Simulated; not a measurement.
# ZrCl (model structure) sheet: optical absorption, part 2 of 2

A sheet has no bulk dielectric constant, so the results for ZrCl (model structure) are given per area. The structure is a model built here, which may or may not match a known phase.

DFT, PBE, plane-wave PAW, default files, scalar-relativistic, independent-particle optical response without local fields.

So far: The structure; Relaxation.

### 3. Ground state and bands

The self-consistent density comes first; it also tells whether there is a gap, which decides the occupations and the need for a Drude term.

This step: DFT, PBE, plane-wave PAW, default files, scalar-relativistic, ground state.

The cell differs from the one that the last finished run ended in (c 35.786 → 21.120 Å).

The input, input.yaml:

```yaml
crystal:
  lattice:
    - [3.3513234838, 5.9e-09, 0.0]
    - [-1.675661747, 2.9023312703, 0.0]
    - [0.0, 0.0, 21.12]
  atoms:
    - { symbol: Zr, position: [0.0, 0.0, 0.5595733213] }
    - { symbol: Zr, position: [0.3333333333, 0.6666666667, 0.4404266787] }
    - { symbol: Cl, position: [0.0, 0.0, 0.3552220113] }
    - { symbol: Cl, position: [0.3333333333, 0.6666666667, 0.6447779887] }
kpoints:
  mp_grid: { grid: [9, 9, 1] }
  band_path:
    path:
      - [0.0, 0.0, 0.0]
      - [0.5, 0.0, 0.0]
      - [0.33333333, 0.33333333, 0.0]
      - [0.0, 0.0, 0.0]
    npoints: 20
scf:
  occupations: { method: fermi_dirac, width: 0.05 }
  n_extra_bands: 8
hamiltonian:
  xc: pbe
  pseudopotentials: { kind: paw }
output:
  forces: true
  stress: true
  populations: true
  write_bands: true
  write_density: true
  write_potential: true
  elf: true
  volumetric_format: npy
```

Run with:

```
$ dft run input.yaml --threads 4 --pin off --max-ram 8192MiB --backend cpu --events-out ev --progress --plain --runs-dir out
```

Numbers of over 12 decimals in the logs are rounded to 6 here.

Log:

```text
[...]
Crystal: 4 atoms, lattice volume = 205.427 Å³
Basis set: ecut = 420 eV, 4043 PW (Γ), exchange–correlation on 48×48×288 points (8 copies of the dense FFT grid, shifted against one another)
Bands: 27, of which v1, the nominal top of the filled ones, is band 19 counted from 1 (18 counted from 0)
Symmetry: 12 space group operations
[...]
k-points: 12 of 81
[...]
SCF iter   1: F=—  HF=-10531.663508 eV  |F-HF|=—  |Δ(HF+E_count)|=         —  Δρ=2.51e-3  dr2=3.13e-2  ethr=1.77e-3  ⟨swp⟩=6.8  Hψ=1635  notcnv=0  defer=3
[...]
SCF iter   7: F=-10531.666009 eV  HF=-10531.666009 eV  |F-HF|=1.96e-7  |Δ(HF+E_count)|=   6.92e-7  Δρ=4.39e-6  dr2=2.10e-8  ethr=2.63e-10  ⟨swp⟩=17.0  Hψ=2601  notcnv=0
SCF 1 converged in 7 iterations: F = -10531.666009 eV  dr2 = 2.10e-8
[...]
NSCF: frozen V_eff on 61 k-points
WARN: The input density's exchange-correlation potential varies sharply where the density is thin. Do not read a vacuum level from v_tot or v_xc, or from such a field of the output density. On a cell that repeats whose density bears no net charge and no dipole along the vacuum's axis use v_es (v_loc + v_h of the components); under efield.dipole_correction with no amplitude use v_es + v_field, which holds any external [...]
SCF converged after 7 iterations
Free energy (F): -10531.666009 eV
[...]
Internal energy: -10531.642720 eV  (E = F + TS)
E sigma→0 (E₀):  -10531.654365 eV
Entropy (-TS):   -0.023289 eV (-5.822 meV/atom)
Fermi energy:    1.871866 eV
[...]
--- Forces (eV/Å), atoms counted from 1 ---
  atom   1  Zr    -0.00000000     0.00000000    -0.01329809
  atom   2  Zr     0.00000000    -0.00000000     0.01329809
  atom   3  Cl     0.00000000    -0.00000000     0.00001189
  atom   4  Cl    -0.00000000     0.00000000    -0.00001189
  max |Σ_I F_I| component: 1.73e-18 eV/Å
--- Stress (GPa, compression-positive) ---
       -0.002960       0.000000      -0.000000
        0.000000      -0.002960       0.000000
       -0.000000       0.000000      -0.026147
  P = ⅓ Tr σ = -0.0107 GPa (-0.107 kbar)
--- Band table (eV; the first three rows and the last of 12) ---
  k-point 0: bands = [... 15 lower, -1.8271, -0.4948, 0.3769, 2.5450, 2.6737, 2.6737, 2.9359, 2.9359, ... 4 higher]
  k-point 1: bands = [... 15 lower, -1.9065, -0.3398, 0.5242, 2.2713, 2.3490, 2.7650, 3.0793, 3.1943, ... 4 higher]
  k-point 2: bands = [... 15 lower, -2.1089, -0.1770, 0.7857, 1.7262, 1.8815, 3.0876, 3.5411, 3.8775, ... 4 higher]
  k-point 11: bands = [... 15 lower, -3.2537, 0.5594, 1.1969, 1.1969, 2.7996, 2.9175, 5.1931, 5.2733, ... 4 higher]
--- Löwdin populations: 4 sites ---
  site symbol       q [e]
     0     Zr     11.6665
     1     Zr     11.6665
     2     Cl      7.2061
     3     Cl      7.2061
  spilling = 0.006705 (of n_electrons = 38.000000)
```

Wall time 1.9 s (4 threads of AMD EPYC 9R14 (Zen 4), shared host); peak memory 0.6 GiB; 6.8 s of CPU time.

Numbers from this step:

- free energy: -10531.6660 eV
- Fermi energy: 1.872 eV
- electrons: 38
- symmetry operations: 12
- gap on the path: 0 eV

There are states at the Fermi level within the smearing, so the occupations stay smeared and the carriers get a Drude term. The cell is left with forces up to 0.01 eV/Å after its relaxation.

The electronic bands at the labelled points (eV, zero at the Fermi level; # counts the bands kept):

| point | #6 | #7 | #8 | #9 | #10 | #11 | #12 | #13 |
| --- | --- | --- | --- | --- | --- | --- | --- | --- |
| Γ | -3.70 | -2.37 | -1.50 | 0.67 | 0.80 | 0.80 | 1.06 | 1.06 |
| halfway | -4.03 | -2.00 | -1.09 | -0.29 | 0.02 | 1.31 | 1.85 | 2.23 |
| M | -4.32 | -1.64 | -1.32 | -1.13 | 0.77 | 1.63 | 3.57 | 3.71 |
| halfway | -4.91 | -1.32 | -1.06 | -0.98 | 0.81 | 1.30 | 3.20 | 3.39 |
| K | -5.13 | -1.31 | -0.68 | -0.68 | 0.93 | 1.05 | 3.32 | 3.40 |
| halfway | -4.31 | -1.86 | -0.81 | -0.46 | -0.04 | 1.02 | 2.15 | 2.16 |
| Γ | -3.70 | -2.37 | -1.50 | 0.67 | 0.80 | 0.80 | 1.06 | 1.06 |

Valence density in the ca plane at fractional y = 0.667, with atoms of Zr and Cl within 0.2 Å of it. It is the smooth field of the valence electrons, not physical close to the nuclei.

Ten steps, logarithmic in the rise over the least value, from '0' (0.0 e/Å³) to '9' (3.8 e/Å³), each cell a mean:
```
00000000000000001345554333333456543333210000
00000000000000001355554333333456643322110000
00000000000000001245544444433345544444320000
00000000000000001233444677643344445676531000
00000000000000000122336999854333346788752100
00000000000000000012247999964333357867853100
00000000000000000112237999964333347877753100
00000000000000000123335798743333345777642000
00000000000000001234444555433344444555421000
```
Atoms in or near the plane, at fractional coordinates: Zr at (0.44, 0.33), Cl at (0.64, 0.33).

Electrostatic potential energy in the ca plane at fractional y = 0.667, with atoms of Zr and Cl within 0.2 Å of it. With pseudopotentials it is smooth inside the atoms' cores, unlike the true potential.

Ten even steps from '0' (-51 eV) to '9' (6 eV), each cell a mean:
```
99999999999999999998889888999876678999999999
99999999999999999998889999999876678999999999
99999999999999999998898888899887788999999999
99999999999999999999987544689988888766899999
99999999999999999999986100278999987312599999
99999999999999999999984000068999986100389999
99999999999999999999985000168999986200489999
99999999999999999999987312579998888534799999
99999999999999999999988767889987788888999999
```
Atoms in or near the plane, at fractional coordinates: Zr at (0.44, 0.33), Cl at (0.64, 0.33).

### 4. Spectrum

With the density converged, the vertical transitions are summed over the zone.

This step: DFT, PBE, plane-wave PAW, default files, scalar-relativistic, independent-particle optical response without local fields.

input.yaml, the sections that differ from step 3:

```yaml
kpoints:
  mp_grid: { grid: [12, 12, 1] }
scf:
  occupations: { method: fermi_dirac, width: 0.05 }
output:
  optics:
    e_range: [0, 10]
    de: 0.05
    sigma: 0.1
    drude_damping: 0.03
    nscf_kmesh: { grid: [21, 21, 1] }
    bands: { spectra_wanted_up_to: 10 }
# crystal, hamiltonian: as in step 3
```

Log:

```text
[...]
Crystal: 4 atoms, lattice volume = 205.427 Å³
Basis set: ecut = 420 eV, 4043 PW (Γ)
Bands: 23, of which v1, the nominal top of the filled ones, is band 19 counted from 1 (18 counted from 0)
Symmetry: 12 space group operations
[...]
k-points: 19 of 144
[...]
SCF iter   1: F=—  HF=-10531.663562 eV  |F-HF|=—  |Δ(HF+E_count)|=         —  Δρ=2.47e-3  dr2=3.15e-2  ethr=1.77e-3  ⟨swp⟩=6.1  Hψ=2181  notcnv=0
[...]
SCF iter  10: F=-10531.666442 eV  HF=-10531.666442 eV  |F-HF|=1.46e-11  |Δ(HF+E_count)|=  4.18e-11  Δρ=5.87e-8  dr2=9.36e-12  ethr=1.00e-12  ⟨swp⟩=2.6  Hψ=1653  notcnv=0
SCF 1 converged in 10 iterations: F = -10531.666442 eV  dr2 = 9.36e-12
[...]
WARN: output.optics: on 1 of the rows wanted, those up to 10.000 eV, the energy-loss function is not bounded in the bands left out, and is left empty along some axis. In full: what the bands over the 56 summed would add to eps1, eps2 and the energy-loss function is held between a lower and an upper bound (8 Lanczos steps). eps1, eps2 and their loss function (loss_summed_bands) are given on every row as the summed ban [...]
SCF converged after 10 iterations
Free energy (F): -10531.666442 eV
[...]
Internal energy: -10531.645356 eV  (E = F + TS)
E sigma→0 (E₀):  -10531.655899 eV
Entropy (-TS):   -0.021087 eV (-5.272 meV/atom)
Fermi energy:    1.901837 eV
[...]
--- Band table (eV; the first three rows and the last of 19) ---
  k-point 0: bands = [... 15 lower, -1.8262, -0.4953, 0.3767, 2.5440, 2.6736, 2.6736, 2.9366, 2.9366]
  k-point 1: bands = [... 15 lower, -1.8715, -0.3911, 0.4616, 2.3868, 2.4753, 2.7202, 3.0164, 3.0863]
  k-point 2: bands = [... 15 lower, -1.9967, -0.2543, 0.6762, 2.0044, 2.0667, 2.9036, 3.2630, 3.4891]
  k-point 18: bands = [... 15 lower, -3.2530, 0.5590, 1.1956, 1.1956, 2.8008, 2.9176, 5.1928, 5.2731]
```

Wall time 29 s (4 threads); peak memory 1.5 GiB.

This step gave:

| Quantity | Value |
| --- | --- |
| strongest absorbance peak | 7.969 eV |
| peak absorbance | 17.34 % |
| bands summed | 56 |
| spectra valid up to | 15.50 eV |
| program's estimate of the k-sum error in Im epsilon | 0.41 % |
| electrons in the f-sum | 29.49 |

The absorbance of the free sheet, E ∥ x or y has structure finer than the step of the table below, so its rows give means over 0.25 eV, whole bins alone (the curve runs from 0.3 to 10 eV). Peaks (eV: height): 1.100: 12.6, 1.850: 16.9, 4.200: 16.9, 5.600: 13.5, 7.500: 16.1, 7.950: 17.3, 8.700: 16.5.

Table of absorbance of the free sheet, E ∥ x or y by photon energy; means over each step:

| photon energy (eV) | absorbance of the free sheet, E ∥ x or y (%) |
| --- | --- |
| 0.50 | 3.09 |
| 0.75 | 5.30 |
| 1.00 | 10.5 |
| 1.25 | 9.84 |
| 1.50 | 10.3 |
| 1.75 | 13.9 |
| 2.00 | 12.2 |
| 2.25 | 8.12 |
| 2.50 | 5.84 |
| 2.75 | 6.25 |
| 3.00 | 6.46 |
| 3.25 | 5.24 |
| 3.50 | 4.60 |
| 3.75 | 8.39 |
| 4.00 | 12.7 |
| 4.25 | 16.1 |
| 4.50 | 12.6 |
| 4.75 | 10.2 |
| 5.00 | 11.1 |
| 5.25 | 12.1 |
| 5.50 | 12.5 |
| 5.75 | 10.5 |
| 6.00 | 4.78 |
| 6.25 | 4.11 |
| 6.50 | 5.45 |
| 6.75 | 6.31 |
| 7.00 | 10.2 |
| 7.25 | 12.4 |
| 7.50 | 15.5 |
| 7.75 | 14.8 |
| 8.00 | 16.3 |
| 8.25 | 12.5 |
| 8.50 | 14.4 |
| 8.75 | 16.1 |
| 9.00 | 14.0 |
| 9.25 | 12.0 |
| 9.50 | 10.0 |
| 9.75 | 10.1 |

The Im polarisability per area, E ∥ x or y has structure finer than the step of the table below, so its rows give means over 0.25 eV, whole bins alone (the curve runs from 0.3 to 10 eV). Peaks (eV: height): 1.050: 21.1, 1.850: 17.5, 4.200: 7.69, 7.950: 4.17.

Table of Im polarisability per area, E ∥ x or y by photon energy; means over each step:

| photon energy (eV) | Im polarisability per area, E ∥ x or y (Å) |
| --- | --- |
| 0.50 | 10.1 |
| 0.75 | 11.6 |
| 1.00 | 18.4 |
| 1.25 | 14.0 |
| 1.50 | 12.0 |
| 1.75 | 14.6 |
| 2.00 | 11.2 |
| 2.25 | 6.23 |
| 2.50 | 3.90 |
| 2.75 | 3.81 |
| 3.00 | 3.62 |
| 3.25 | 2.69 |
| 3.50 | 2.16 |
| 3.75 | 3.85 |
| 4.00 | 5.74 |
| 4.25 | 7.16 |
| 4.50 | 5.07 |
| 4.75 | 3.76 |
| 5.00 | 3.95 |
| 5.25 | 4.15 |
| 5.50 | 4.11 |
| 5.75 | 3.25 |
| 6.00 | 1.32 |
| 6.25 | 1.08 |
| 6.50 | 1.39 |
| 6.75 | 1.57 |
| 7.00 | 2.56 |
| 7.25 | 3.10 |
| 7.50 | 3.89 |
| 7.75 | 3.56 |
| 8.00 | 3.88 |
| 8.25 | 2.75 |
| 8.50 | 3.14 |
| 8.75 | 3.48 |
| 9.00 | 2.87 |
| 9.25 | 2.33 |
| 9.50 | 1.85 |
| 9.75 | 1.82 |

The Re polarisability per area, E ∥ x or y by photon energy:

| photon energy (eV) | Re polarisability per area, E ∥ x or y (Å) |
| --- | --- |
| 0.50 | -4.80 |
| 0.75 | 7.37 |
| 1.00 | 9.06 |
| 1.25 | -0.941 |
| 1.50 | 4.21 |
| 1.75 | 3.73 |
| 2.00 | -6.17 |
| 2.25 | -4.19 |
| 2.50 | -1.63 |
| 2.75 | -0.672 |
| 3.00 | 0.0867 |
| 3.25 | -0.189 |
| 3.50 | 2.06 |
| 3.75 | 3.50 |
| 4.00 | 3.82 |
| 4.25 | 0.150 |
| 4.50 | -1.19 |
| 4.75 | -0.656 |
| 5.00 | 0.537 |
| 5.25 | -0.500 |
| 5.50 | -0.562 |
| 5.75 | -2.48 |
| 6.00 | -1.30 |
| 6.25 | -0.0825 |
| 6.50 | 0.749 |
| 6.75 | 1.34 |
| 7.00 | 1.49 |
| 7.25 | 1.79 |
| 7.50 | 0.779 |
| 7.75 | 0.498 |
| 8.00 | -0.435 |
| 8.25 | -0.411 |
| 8.50 | 0.0965 |
| 8.75 | -0.698 |
| 9.00 | -1.37 |
| 9.25 | -1.14 |
| 9.50 | -1.03 |
| 9.75 | -0.351 |
| 10.00 | -0.542 |

### 5. Outcome

- gap on the path: 0 eV
- strongest absorbance peak: 7.97 eV
- peak absorbance: 17.3 %

**Reading.** At this level (PBE, independent particles) the ZrCl sheet is metallic or nearly so and absorbs 8.4 % of green light at normal incidence. In the base run the highest peak of the absorbance, the carriers’ rise at the lowest energies apart, is 17.3 % of normally incident light, at 7.97 eV (E ∥ x, up to 10 eV). The carriers' damping of 0.03 eV is typed, not computed; it shapes the response at the lowest energies. The run has no spin polarisation; magnetic order or correlation, untested here, could change the spectrum. In the base run the cell is 21.1 Å high, and the in-plane polarisability is (ε − 1) times that height over 4π; a run in another cell uses its own height. The Fermi-Dirac width of 0.05 eV acts as an electron temperature of 580 K in the carriers' term.

[Logs are printed without paths, hosts, clocks, repeated set-up lines and the standing remarks that a program may print on its own settings, such as how far it seeks lower states.]

[Hosts, paths, dates, database ids (printed as entryN), source tags and the programs' standing remarks are cut or masked in the printed files.]
